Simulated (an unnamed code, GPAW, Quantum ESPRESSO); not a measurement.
## The (110) face of bcc Na (4-atom slab): surface electronic structure

Aim: the bands that angle-resolved photoemission would see on the (110) face of bcc Na (4-atom slab), and the vacuum level.

Method: DFT, PBE, plane-wave PAW, default files, scalar-relativistic, in the first sound run; inputs show where later runs differ, in the unnamed code, Quantum ESPRESSO 7.5 and GPAW 26.7.0.

Report form: the programs' logs are mostly left out.

The database entry behind the starting cell differs from later determinations by our own check (0.1 to 0.3 % short, probably kX units), so it need not match the best structure at ambient conditions.

## 1. The starting structure

Symmetry: Im-3m, No. 229, cubic system. Conventional cell: a = 4.282 Å, b = 4.282 Å, c = 4.282 Å, α = 90.00°, β = 90.00°, γ = 90.00°. Na has 8 Na at 3.71 Å nearest.

## 2. The crystal that the slab is cut from

The crystal itself, as given and without relaxation, is the reference for what the surface changes.

input.yaml

```yaml
crystal:
  lattice:
    - [-2.141, 2.141, 2.141]
    - [2.141, -2.141, 2.141]
    - [2.141, 2.141, -2.141]
  atoms:
    - { symbol: Na, position: [0.0, 0.0, 0.0] }
kpoints:
  mp_grid: { grid: [14, 14, 14] }
scf:
  occupations: { method: fermi_dirac, width: 0.05 }
  n_extra_bands: 12
hamiltonian:
  xc: pbe
  pseudopotentials: { kind: paw }
output:
  forces: true
  stress: true
  efg: { contact_densities: true }
  dos:
    projected: true
    de: 0.05
    e_range: [-30, 12]
    nscf_kmesh: { grid: [18, 18, 18] }
```

On the command line:

```console
dft run input.yaml --threads 8 --pin off --max-ram 14336MiB --backend cpu --events-out ev --progress --plain --runs-dir out
```

The job ended after 2.5 s (8 threads of AMD EPYC 7B13 (Zen 3), shared host; peak memory 0.41 GiB; 7.3 s of CPU time).

Numbers from this step:

```
free energy                                    : -1486.4149 eV
energy at zero smearing                        : -1486.4127 eV
smearing term TS                               : 0.004567 eV
Fermi energy                                   : 1.480 eV
symmetry operations                            : 48
pressure                                       : -0.4181 GPa
zero of energy                                 : Fermi level
share of occupied states in no projected shell : 0.0054 of the occupied states in the window
DOS at the Fermi level                         : 0.4895 states/eV/cell
```

The DOS has structure finer than the step of the table below, so its rows give means over 2.5 eV, whole bins alone (the curve runs from -26.5 to 11.9 eV). Peaks (eV: height): total -24.98: 60; Na 3s -0.07: 0.422, 1.73: 0.254; Na 3p* 8.62: 1.14, 10.03: 1.26, 11.43: 1.49; Na 2p -24.98: 60.0.

* holds the states left over by the projection beside any projected weight of its own. DOS against E, zero at the Fermi level; means over each step; values in states/eV/cell:

| E (eV) | total | Na 3s | Na 3p* | Na 2p |
| --- | --- | --- | --- | --- |
| -25.0 | 2.40 | 0.00107 | 0 | 2.40 |
| -22.5 | 0 | 0 | 0 | 0 |
| -20.0 | 0 | 0 | 0 | 0 |
| -17.5 | 0 | 0 | 0 | 0 |
| -15.0 | 0 | 0 | 0 | 0 |
| -12.5 | 0 | 0 | 0 | 0 |
| -10.0 | 0 | 0 | 0 | 0 |
| -7.5 | 0 | 0 | 0 | 0 |
| -5.0 | 0 | 0 | 0 | 0 |
| -2.5 | 0.182 | 0.180 | 0.00196 | 0 |
| 0.0 | 0.491 | 0.372 | 0.119 | 0 |
| 2.5 | 0.644 | 0.162 | 0.483 | 0 |
| 5.0 | 0.800 | 0.0458 | 0.754 | 0 |
| 7.5 | 0.914 | 0.0212 | 0.893 | 0 |
| 10.0 | 1.03 | 0.0109 | 1.02 | 0 |

Recipe: projected DOS times atomic cross section and asymmetry factor (linear light, 54.7° from the polarisation), occupied states only, Fermi edge at 300 K, a Lorentzian width of 0.2 eV growing by 0.08 eV per eV of binding energy, and a resolution of 0.3 eV. Curves are cut 10 eV under the photon energy, above any shell that the free atom's threshold puts out of reach, or at the lower edge of the window: 11.2 eV at 21.2 eV, 26.5 eV at 100 eV, 26.5 eV at 600 eV, 26.5 eV at 1486.7 eV and 26.5 eV at 8047.8 eV. Matrix elements of the solid and inelastic losses aren't modelled, nor non-dipole terms, which matter above 3 keV.

Share of each shell in the spectrum's area (%), by photon energy:

| shell | 21.2 eV | 100 eV | 600 eV | 1486.7 eV | 8047.8 eV |
| --- | --- | --- | --- | --- | --- |
| Na 3s | 98.0 | 0.3 | 1.3 | 3.2 | 14.4 |
| Na 2p | 0.0 | 99.7 | 98.7 | 96.8 | 85.6 |
| Na 3p* | 2.0 | 0.0 | 0.0 | 0.0 | 0.0 |

Cross sections used, in Mb an electron:

| shell | 21.2 eV | 100 eV | 600 eV | 1486.7 eV | 8047.8 eV |
| --- | --- | --- | --- | --- | --- |
| Na 3s | 0.098 | 0.014 | 6.6e-4 | 8.5e-5 | 8.8e-7 |
| Na 2p | - | 0.79 | 0.0084 | 4.4e-4 | 9.0e-7 |
| Na 3p* | 0.046 | 0.0086 | 9.8e-5 | 5.3e-6 | 1.1e-8 |

At the Fermi level the DOS is 0.49 states/eV a cell.

## 3. Relaxation

System of this step: Na. The cell holds 4 atoms: 4 Na. Cell: a = 3.708 Å, b = 6.056 Å, c = 23.083 Å, α = 90.0°, β = 90.0°, γ = 144.7°. It derives from Na. How the cell was made: stoichiometric; both faces alike. Regions: L1, 1 atom (1 Na); L2, 1 atom (1 Na); L3, 1 atom (1 Na); rest, 1 atom (1 Na). Vacuum lies along c.

The cut or typed positions aren't at rest, and spectra shift with geometry, so the relaxation comes first. 2 atoms are held to stand for the bulk.

input.yaml

```yaml
crystal:
  lattice:
    - [3.708320779, 0.0, 0.0]
    - [-4.9444277053, 3.4962383595, 0.0]
    - [0.0, 0.0, 23.0834937111]
  atoms:
    - { symbol: Na, position: [1.0, 1.0, 0.696753009] }
    - { symbol: Na, position: [1.0, 0.5, 0.565584336] }
    - { symbol: Na, position: [1.0, 1.0, 0.434415664] }
    - { symbol: Na, position: [1.0, 0.5, 0.303246991] }
kpoints:
  mp_grid: { grid: [14, 14, 1] }
scf:
  occupations: { method: fermi_dirac, width: 0.05 }
  n_extra_bands: 8
hamiltonian:
  xc: pbe
  pseudopotentials: { kind: paw }
output:
  forces: true
  write_potential: true
  volumetric_format: []
relax:
  f_tol: 0.03
  max_steps: 45
  constraints: [{ sites: [1, 2] }]
```

It took 6.2 s on 8 threads; peak memory 1 GiB.

Step by step:

| step | energy less that of the first step (eV) | largest force component (eV/Å) |
| --- | --- | --- |
| 1 | 0.0000 | 0.0505 |
| 2 | -0.0025 | 0.0422 |
| 3 | -0.0077 | 0.0046 |

Forces are held to the 8 operations that the run works with; a distortion that breaks them can't arise in this run.

The atoms that moved most (Å):

| atom | dx | dy | dz | length |
| --- | --- | --- | --- | --- |
| Na1 | 0.000 | 0.000 | -0.160 | 0.160 |
| Na4 | 0.000 | 0.000 | 0.160 | 0.160 |

This step gave:

```yaml
free_energy: -5945.3310 eV
energy_at_zero_smearing: -5945.3219 eV
smearing_term_ts: 0.01828 eV
fermi_energy: -0.4892 eV
symmetry_operations: 8
work_function_upper_face: 2.841 eV
work_function_lower_face: 2.841 eV
```

The relaxation ends 1.9 meV an atom lower, with a largest force component of 0.0046 eV/Å on the free atoms.

## 4. Layer-resolved bands, DOS and potential

This is the main run. States are solved along the surface zone's path and weighed by where they lie along the normal, since photoemission sees the top layers.

input.yaml

```yaml
crystal:
  lattice:
    - [3.708320779, 0.0, 0.0]
    - [-4.9444277053, 3.4962383595, 0.0]
    - [0.0, 0.0, 23.0834937111]
  atoms:
    - { symbol: Na, position: [1.0, 1.0, 0.6898209834] }
    - { symbol: Na, position: [1.0, 0.5, 0.565584336] }
    - { symbol: Na, position: [1.0, 1.0, 0.434415664] }
    - { symbol: Na, position: [1.0, 0.5, 0.3101790166] }
kpoints:
  mp_grid: { grid: [18, 18, 1] }
scf:
  occupations: { method: fermi_dirac, width: 0.05 }
  n_extra_bands: 10
hamiltonian:
  xc: pbe
  pseudopotentials: { kind: paw }
output:
  forces: true
  write_potential: true
  volumetric_format: []
  efg: { contact_densities: true }
  dos:
    projected: true
    de: 0.05
    e_range: [-30, 12]
    method: { smearing: { sigma: 0.15, scheme: gaussian } }
  eigenstates:
    kpoints:
      - [0.5, 0.0, 0.0]
      - [0.45833333, 0.0, 0.0]
      - [0.41666667, 0.0, 0.0]
      - [0.375, 0.0, 0.0]
      - [0.33333333, 0.0, 0.0]
      - [0.29166667, 0.0, 0.0]
      # [... 32 more points ...]
      - [0.05, 0.05, 0.0]
      - [0.025, 0.025, 0.0]
    e_range: [-8.0, 4.0]
    unfold:
      supercell_matrix: [[1, 0, 0], [0, 1, 0], [0, 0, 1]]
      layers:
        axis: 3
        edges: [0.136895, 0.372297, 0.437882, 0.562118, 0.627703, 0.863105]
```

Run time: 5.4 s. Hardware: 8 threads; peak memory 1.2 GiB.

Numbers from this step:

* free energy: -5945.3316 eV
* energy at zero smearing: -5945.3233 eV
* smearing term TS: 0.01646 eV
* Fermi energy: -0.4818 eV
* share of occupied states in no projected shell: 0.0056 of the occupied states in the window
* DOS at the Fermi level: 2.025 states/eV/cell
* work function, upper face: 2.834 eV
* work function, lower face: 2.834 eV

A(k,E), total over k along the path and E. Zero: Fermi level.

Ten even steps from '0' (0.00 eV⁻¹) to '9' (4.18 eV⁻¹), each cell a mean:
```
474622444334535433443424444244
569420232035145111345311331153
588222000124634223244220000235
754222212223242111254213113133
312211122124653112254121221226
000312111212741332233222112125
000321233122233112312212331223
000122000223013333101221001231
000032323231001332000323223230
000023121230000000000131211310
000003323310000000000033223200
000001333200000000000013333000
000000121000000000000000220000
000000000000000000000000000000
000000000000000000000000000000
000000000000000000000000000000
000000000000000000000000000000
000000000000000000000000000000
000000000000000000000000000000
000000000000000000000000000000
000000000000000000000000000000
000000000000000000000000000000
```
Columns: k along the path (Å⁻¹) from 0 to 5.53 (not evenly spaced); rows upwards: E (eV) from -7.7 to 2.76.

A(k,E), top over k along the path and E. Zero: Fermi level.

Values in eV⁻¹, 12 rows by 16 columns, each cell a mean:
```
0.74 0.74 0.28 0.36 0.37 0.38 0.56 0.64 0.36 0.34 0.58 0.43 0.32 0.38 0.29 0.60
0.69 0.57 0.29 0.17 0.16 0.33 0.57 0.46 0.31 0.28 0.54 0.30 0.21 0.12 0.28 0.51
0.18 0.25 0.27 0.28 0.28 0.28 0.61 0.44 0.25 0.32 0.49 0.29 0.26 0.30 0.27 0.48
0.02 0.13 0.30 0.28 0.29 0.26 0.34 0.37 0.28 0.35 0.18 0.31 0.27 0.31 0.25 0.34
0.01 0.03 0.30 0.30 0.29 0.32 0.08 0.13 0.33 0.15 0.03 0.28 0.30 0.28 0.32 0.17
0.01 0.01 0.18 0.31 0.31 0.23 0.02 0.02 0.03 0.02 0.01 0.13 0.34 0.28 0.32 0.03
0.00 0.01 0.03 0.24 0.25 0.04 0.01 0.01 0.01 0.01 0.01 0.02 0.19 0.30 0.08 0.01
0.00 0.00 0.01 0.02 0.03 0.01 0.01 0.00 0.01 0.00 0.00 0.01 0.02 0.03 0.01 0.01
0.00 0.00 0.00 0.01 0.01 0.01 0.00 0.00 0.00 0.00 0.00 0.00 0.01 0.01 0.01 0.00
0.00 0.00 0.00 0.00 0.00 0.00 0.00 0.00 0.00 0.00 0.00 0.00 0.00 0.01 0.00 0.00
0.00 0.00 0.00 0.00 0.00 0.00 0.00 0.00 0.00 0.00 0.00 0.00 0.00 0.00 0.00 0.00
0.00 0.00 0.00 0.00 0.00 0.00 0.00 0.00 0.00 0.00 0.00 0.00 0.00 0.00 0.00 0.00
```
Columns: k along the path (Å⁻¹) from 0 to 5.53 (not evenly spaced); rows upwards: E (eV) from -7.7 to 2.76.

A(k,E), middle over k along the path and E. Zero: Fermi level.

Ten even steps from '_' (0.00 eV⁻¹) to '@' (0.94 eV⁻¹), each cell a mean:
```
**@@==++::..........--------====::::--==--==..........::----
++++%%++..__......__::==..====..____::==----____....__..--::
==##@@::....______..::::@@----......--====....________..--**
####==--..............--::==--....__--====....::....::..::--
==::--::......::..__..++::**==....--::====....__::..__..::++
____..::::..______....::@@--::====::..==::--....____....--**
______--::........__--::====........--..::::..........::::--
______::::--______--::--__::==....--::__::..--..____..--::::
______..::::==--==::::::____::++++--______--..==----==..--__
________--....::....--____________________::::..::::..--..__
________..--......--..______________________--........--____
__________::==::==--________________________..==::--==______
____________::==::____________________________..==--..______
____________________________________________________________
____________________________________________________________
____________________________________________________________
____________________________________________________________
____________________________________________________________
____________________________________________________________
____________________________________________________________
____________________________________________________________
____________________________________________________________
```
Columns: k along the path (Å⁻¹) from 0 to 5.53 (not evenly spaced); rows upwards: E (eV) from -7.7 to 2.76.

Peaks of A(k,E) at the labelled points: for each region the eleven nearest the zero at most, each over 6 % of that point's highest, and the highest may be left out; weight and spread sum the levels within three half widths or 0.3 eV, so near peaks share levels. Peaks of the spectral function, the first 40 of 70 rows:

| point | weight on | E (eV) | A (1/eV) | weight near the peak | rms spread of levels (eV) |
| --- | --- | --- | --- | --- | --- |
| (½,0) | total | 0.84 | 2.634 | 2 | 0.226 |
| (½,0) | total | 1.3 | 4.668 | 2 | 0.01 |
| (½,0) | total | 1.82 | 2.804 | 2 | 0.211 |
| (½,0) | total | 2.24 | 2.707 | 2 | 0.211 |
| (½,0) | total | 2.76 | 2.546 | 1 | 0 |
| (½,0) | top | 0.84 | 0.452 | 0.298 | 0.225 |
| (½,0) | top | 1.3 | 1.11 | 0.473 | 0.009 |
| (½,0) | top | 1.82 | 0.864 | 0.633 | 0.211 |
| (½,0) | top | 2.24 | 0.834 | 0.633 | 0.211 |
| (½,0) | top | 2.76 | 0.793 | 0.315 | 0 |
| (½,0) | middle | 0.84 | 0.858 | 0.734 | 0.225 |
| (½,0) | middle | 1.28 | 1.012 | 0.781 | 0.226 |
| (½,0) | middle | 2.24 | 0.802 | 0.376 | 0.137 |
| (½,0) | middle | 2.76 | 0.773 | 0.322 | 0 |
| Γ | total | -3.04 | 2.315 | 1 | 0 |
| Γ | total | -2.52 | 2.342 | 1 | 0 |
| Γ | total | -1.52 | 2.24 | 1 | 0 |
| Γ | total | -0.32 | 2.228 | 1 | 0 |
| Γ | total | 0.78 | 2.223 | 1 | 0 |
| Γ | total | 2.16 | 2.528 | 2 | 0.176 |
| Γ | total | 2.5 | 2.531 | 2 | 0.176 |
| Γ | top | -3.04 | 0.383 | 0.151 | 0 |
| Γ | top | -2.52 | 0.742 | 0.33 | 0 |
| Γ | top | -1.52 | 0.704 | 0.316 | 0 |
| Γ | top | -0.32 | 0.674 | 0.303 | 0 |
| Γ | top | 0.78 | 0.721 | 0.327 | 0 |
| Γ | top | 2.16 | 0.711 | 0.424 | 0.157 |
| Γ | top | 2.48 | 0.373 | 0.424 | 0.157 |
| Γ | middle | -3.04 | 0.791 | 0.366 | 0 |
| Γ | middle | -2.54 | 0.172 | 0.045 | 0 |
| Γ | middle | -1.52 | 0.709 | 0.327 | 0 |
| Γ | middle | -0.32 | 0.255 | 0.11 | 0 |
| Γ | middle | 0.78 | 0.353 | 0.161 | 0 |
| Γ | middle | 2.16 | 0.281 | 0.155 | 0.142 |
| (0,½) | total | 0.04 | 4.667 | 2 | 0 |
| (0,½) | total | 0.52 | 4.717 | 2 | 0 |
| (0,½) | total | 1.58 | 4.459 | 2 | 0 |
| (0,½) | total | 2.74 | 4.439 | 2 | 0 |
| (0,½) | top | 0.04 | 0.764 | 0.294 | 0 |
| (0,½) | top | 0.52 | 1.491 | 0.662 | 0 |

The DOS has structure finer than the step of the table below, so its rows give means over 1 eV, whole bins alone (the curve runs from -27.2 to 3.92 eV). Peaks (eV: height): total -25.1: 56.0; Na 3s -1.3: 1.73, -0.9: 1.73, -0.3: 2.09; Na 2p -25.1: 56.0.

* holds the states left over by the projection beside any projected weight of its own. Table of DOS by E, zero at the Fermi level; means over each step; values in states/eV/cell:

| E (eV) | total | Na 3s | Na 3p* | Na 2p |
| --- | --- | --- | --- | --- |
| -26 | 0.0321 | 1.3e-5 | 0 | 0.0321 |
| -25 | 24.0 | 0.00996 | 0 | 24.0 |
| -24 | 0.00157 | 0 | 0 | 0.00157 |
| -23 | 0 | 0 | 0 | 0 |
| -22 | 0 | 0 | 0 | 0 |
| -21 | 0 | 0 | 0 | 0 |
| -20 | 0 | 0 | 0 | 0 |
| -19 | 0 | 0 | 0 | 0 |
| -18 | 0 | 0 | 0 | 0 |
| -17 | 0 | 0 | 0 | 0 |
| -16 | 0 | 0 | 0 | 0 |
| -15 | 0 | 0 | 0 | 0 |
| -14 | 0 | 0 | 0 | 0 |
| -13 | 0 | 0 | 0 | 0 |
| -12 | 0 | 0 | 0 | 0 |
| -11 | 0 | 0 | 0 | 0 |
| -10 | 0 | 0 | 0 | 0 |
| -9 | 0 | 0 | 0 | 0 |
| -8 | 0 | 0 | 0 | 0 |
| -7 | 0 | 0 | 0 | 0 |
| -6 | 0 | 0 | 0 | 0 |
| -5 | 0 | 0 | 0 | 0 |
| -4 | 0 | 0 | 0 | 0 |
| -3 | 0.315 | 0.313 | 0.00179 | 0 |
| -2 | 1.08 | 1.06 | 0.0146 | 0 |
| -1 | 1.61 | 1.55 | 0.0590 | 0 |
| 0 | 2.13 | 1.85 | 0.286 | 0 |
| 1 | 2.63 | 1.25 | 1.38 | 0 |
| 2 | 3.01 | 0.861 | 2.15 | 0 |
| 3 | 3.80 | 0.386 | 3.41 | 0 |

Sums over each group's atoms; a table of it gives point samples, which can step over narrow peaks. DOS of the group against E, zero at the Fermi level; 7 of 8 lines; values in states/eV:

| E (eV) | layer 1: Na 3s | other layers: Na 3s | layer 2: Na 3s | layer 3: Na 3s | layer 1: Na 2p | layer 2: Na 2p | layer 3: Na 2p |
| --- | --- | --- | --- | --- | --- | --- | --- |
| -26 | 0 | 0 | 0 | 0 | 0 | 0 | 0 |
| -25 | 0.00395 | 0.00395 | 0.00606 | 0.00606 | 2.98 | 19.0 | 19.0 |
| -24 | 0 | 0 | 0 | 0 | 0 | 0 | 0 |
| -23 | 0 | 0 | 0 | 0 | 0 | 0 | 0 |
| -22 | 0 | 0 | 0 | 0 | 0 | 0 | 0 |
| -21 | 0 | 0 | 0 | 0 | 0 | 0 | 0 |
| -20 | 0 | 0 | 0 | 0 | 0 | 0 | 0 |
| -19 | 0 | 0 | 0 | 0 | 0 | 0 | 0 |
| -18 | 0 | 0 | 0 | 0 | 0 | 0 | 0 |
| -17 | 0 | 0 | 0 | 0 | 0 | 0 | 0 |
| -16 | 0 | 0 | 0 | 0 | 0 | 0 | 0 |
| -15 | 0 | 0 | 0 | 0 | 0 | 0 | 0 |
| -14 | 0 | 0 | 0 | 0 | 0 | 0 | 0 |
| -13 | 0 | 0 | 0 | 0 | 0 | 0 | 0 |
| -12 | 0 | 0 | 0 | 0 | 0 | 0 | 0 |
| -11 | 0 | 0 | 0 | 0 | 0 | 0 | 0 |
| -10 | 0 | 0 | 0 | 0 | 0 | 0 | 0 |
| -9 | 0 | 0 | 0 | 0 | 0 | 0 | 0 |
| -8 | 0 | 0 | 0 | 0 | 0 | 0 | 0 |
| -7 | 0 | 0 | 0 | 0 | 0 | 0 | 0 |
| -6 | 0 | 0 | 0 | 0 | 0 | 0 | 0 |
| -5 | 0 | 0 | 0 | 0 | 0 | 0 | 0 |
| -4 | 0 | 0 | 0 | 0 | 0 | 0 | 0 |
| -3 | 0.0432 | 0.0432 | 0.117 | 0.117 | 0 | 0 | 0 |
| -2 | 0.245 | 0.245 | 0.277 | 0.277 | 0 | 0 | 0 |
| -1 | 0.433 | 0.433 | 0.348 | 0.348 | 0 | 0 | 0 |
| 0 | 0.481 | 0.481 | 0.459 | 0.459 | 0 | 0 | 0 |
| 1 | 0.287 | 0.287 | 0.304 | 0.304 | 0 | 0 | 0 |
| 2 | 0.261 | 0.261 | 0.244 | 0.244 | 0 | 0 | 0 |
| 3 | 0.101 | 0.101 | 0.0897 | 0.0897 | 0 | 0 | 0 |

Simulated valence spectra by photon energy, shown to 13 eV, since a deeper line would dwarf them at some energies; the 100 % can be that line's tail at the edge; this run's widths, added to any smearing of the DOS itself: Gaussian 0.35 eV, Lorentzian 0.05 eV plus 0.03 an eV of depth. Intensity against binding energy, zero at the Fermi level; values in % of the maximum within 13 eV:

| binding energy (eV) | 21.2 eV | 150 eV | 400 eV | 1486.7 eV | 8047.8 eV |
| --- | --- | --- | --- | --- | --- |
| -1 | 0.797 | 9.11 | 4.58 | 1.69 | 0.937 |
| 0 | 55.8 | 59.7 | 57.5 | 56.0 | 55.7 |
| 1 | 88.4 | 89.6 | 89.5 | 89.4 | 89.4 |
| 2 | 58.7 | 63.0 | 61.5 | 60.4 | 60.2 |
| 3 | 17.6 | 27.1 | 22.3 | 19.2 | 18.4 |
| 4 | 0.737 | 13.5 | 6.55 | 2.12 | 0.962 |
| 5 | 0.295 | 14.4 | 6.73 | 1.82 | 0.529 |
| 6 | 0.166 | 15.8 | 7.29 | 1.85 | 0.421 |
| 7 | 0.107 | 17.6 | 8.05 | 1.98 | 0.390 |
| 8 | 0.0752 | 19.6 | 8.98 | 2.17 | 0.392 |
| 9 | 0.0559 | 22.1 | 10.1 | 2.42 | 0.412 |
| 10 | 0.0432 | 25.1 | 11.5 | 2.74 | 0.448 |
| 11 | 0.0344 | 28.8 | 13.1 | 3.12 | 0.499 |
| 12 | - | 33.4 | 15.2 | 3.61 | 0.566 |

Maxima picked by a test of local sharpness, so broad peaks and shoulders can be missing; peaks within 0.45 eV of a curve's cut are left out. Valence peaks, by row:

| photon energy (eV) | binding energy (eV) | height (% of the maximum within 13 eV) | main shell | its share (%) |
| --- | --- | --- | --- | --- |
| 21.2 | 0.8 | 90.86 | Na 3s | 98.82 |
| 21.2 | 0.3 | 100 | Na 3s | 97.76 |
| 150 | 25.05 | 29423 | Na 2p | 100 |
| 150 | 0.8 | 91.76 | Na 3s | 87.77 |
| 150 | 0.3 | 100 | Na 3s | 87.49 |
| 400 | 25.05 | 13387 | Na 2p | 100 |
| 400 | 0.8 | 91.71 | Na 3s | 94.44 |
| 400 | 0.3 | 100 | Na 3s | 94.31 |
| 1487 | 25.05 | 3155 | Na 2p | 99.99 |
| 1487 | 0.8 | 91.69 | Na 3s | 98.68 |
| 1487 | 0.3 | 100 | Na 3s | 98.64 |
| 8048 | 25.05 | 473.7 | Na 2p | 99.92 |
| 8048 | 0.8 | 91.69 | Na 3s | 99.8 |
| 8048 | 0.3 | 100 | Na 3s | 99.79 |

[end of part 1 of 3]

[Logs are printed without paths, hosts, clocks, repeated set-up lines and the standing remarks that a program may print on its own settings, such as how far it seeks lower states.]

[Hosts, paths, dates, database ids (printed as entryN), source tags and the programs' standing remarks are cut or masked in the printed files.]

[Maps of the electrostatic potential energy from the unnamed code leave out the sawtooth potential of an applied field or a dipole correction, so their vacuum need not be flat; work functions include it.]
